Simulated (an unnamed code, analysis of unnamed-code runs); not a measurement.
Computed results, one entry a study.

## LaInO3 (Pnma), nudged elastic band: O_i by the interstitialcy path (q = −2)

The cell holds 41 atoms: 8 La, 8 In and 25 O. Its edges and angles: a = 10.000 Å, b = 8.235 Å, c = 10.140 Å, α = 65.0°, β = 48.3°, γ = 66.8°. It derives from LaInO3 (space group Pnma). Nearest the centre at fractional (0.275, 0.966, 0.415): O41 at 0.80 Å, La3 at 1.89 Å, In13 at 2.16 Å, O39 at 2.43 Å, O19 at 2.60 Å, La7 at 2.61 Å, O24 at 2.77 Å, O29 at 2.81 Å. The cell carries charge −2.

```yaml
method: plane-wave PAW DFT, PBEsol; relaxation of all atoms of a defect supercell at fixed charge in a uniform background (and 1 further level or step)
program: unnamed code
settings_of_one_run: cutoff 420 eV, 1×1×1 k-mesh, smearing width 0.01 eV, hop length ideal 1.95625 Å
cost: 4 runs, 7 min in all on 4 threads of Arm Neoverse V2, shared host (the runs of this entry)
notes: The cell carries charge −2 in a uniform background. One k-point samples the zone, so gaps and level spacings can miss the band edges. Keep in mind: sampling at the zone centre alone can move energies of charged and open-shell states by tenths of an eV or more in cells of this size; periodic copies of the defect are only 8.2 Å apart; spin–orbit coupling, which can matter with heavy atoms, is left out.
barrier_forward: 0.19 eV
barrier_backward: 0.19 eV
end_less_start: 0.00 eV
hop_length: 1.11 Å
band_iterations_as_the_log_counts_them: 23
```

The top of the band lies 0.19 eV above the start and 0.19 eV above the end. With an assumed prefactor of 1e13 per second it gives one hop a second along this one path at about 70 K; whether such hops link up through the crystal wasn't checked.

[Logs are printed without paths, hosts, clocks, repeated set-up lines and the standing remarks that a program may print on its own settings, such as how far it seeks lower states.]

[Hosts, paths, dates, database ids (printed as entryN), source tags and the programs' standing remarks are cut or masked in the printed files.]
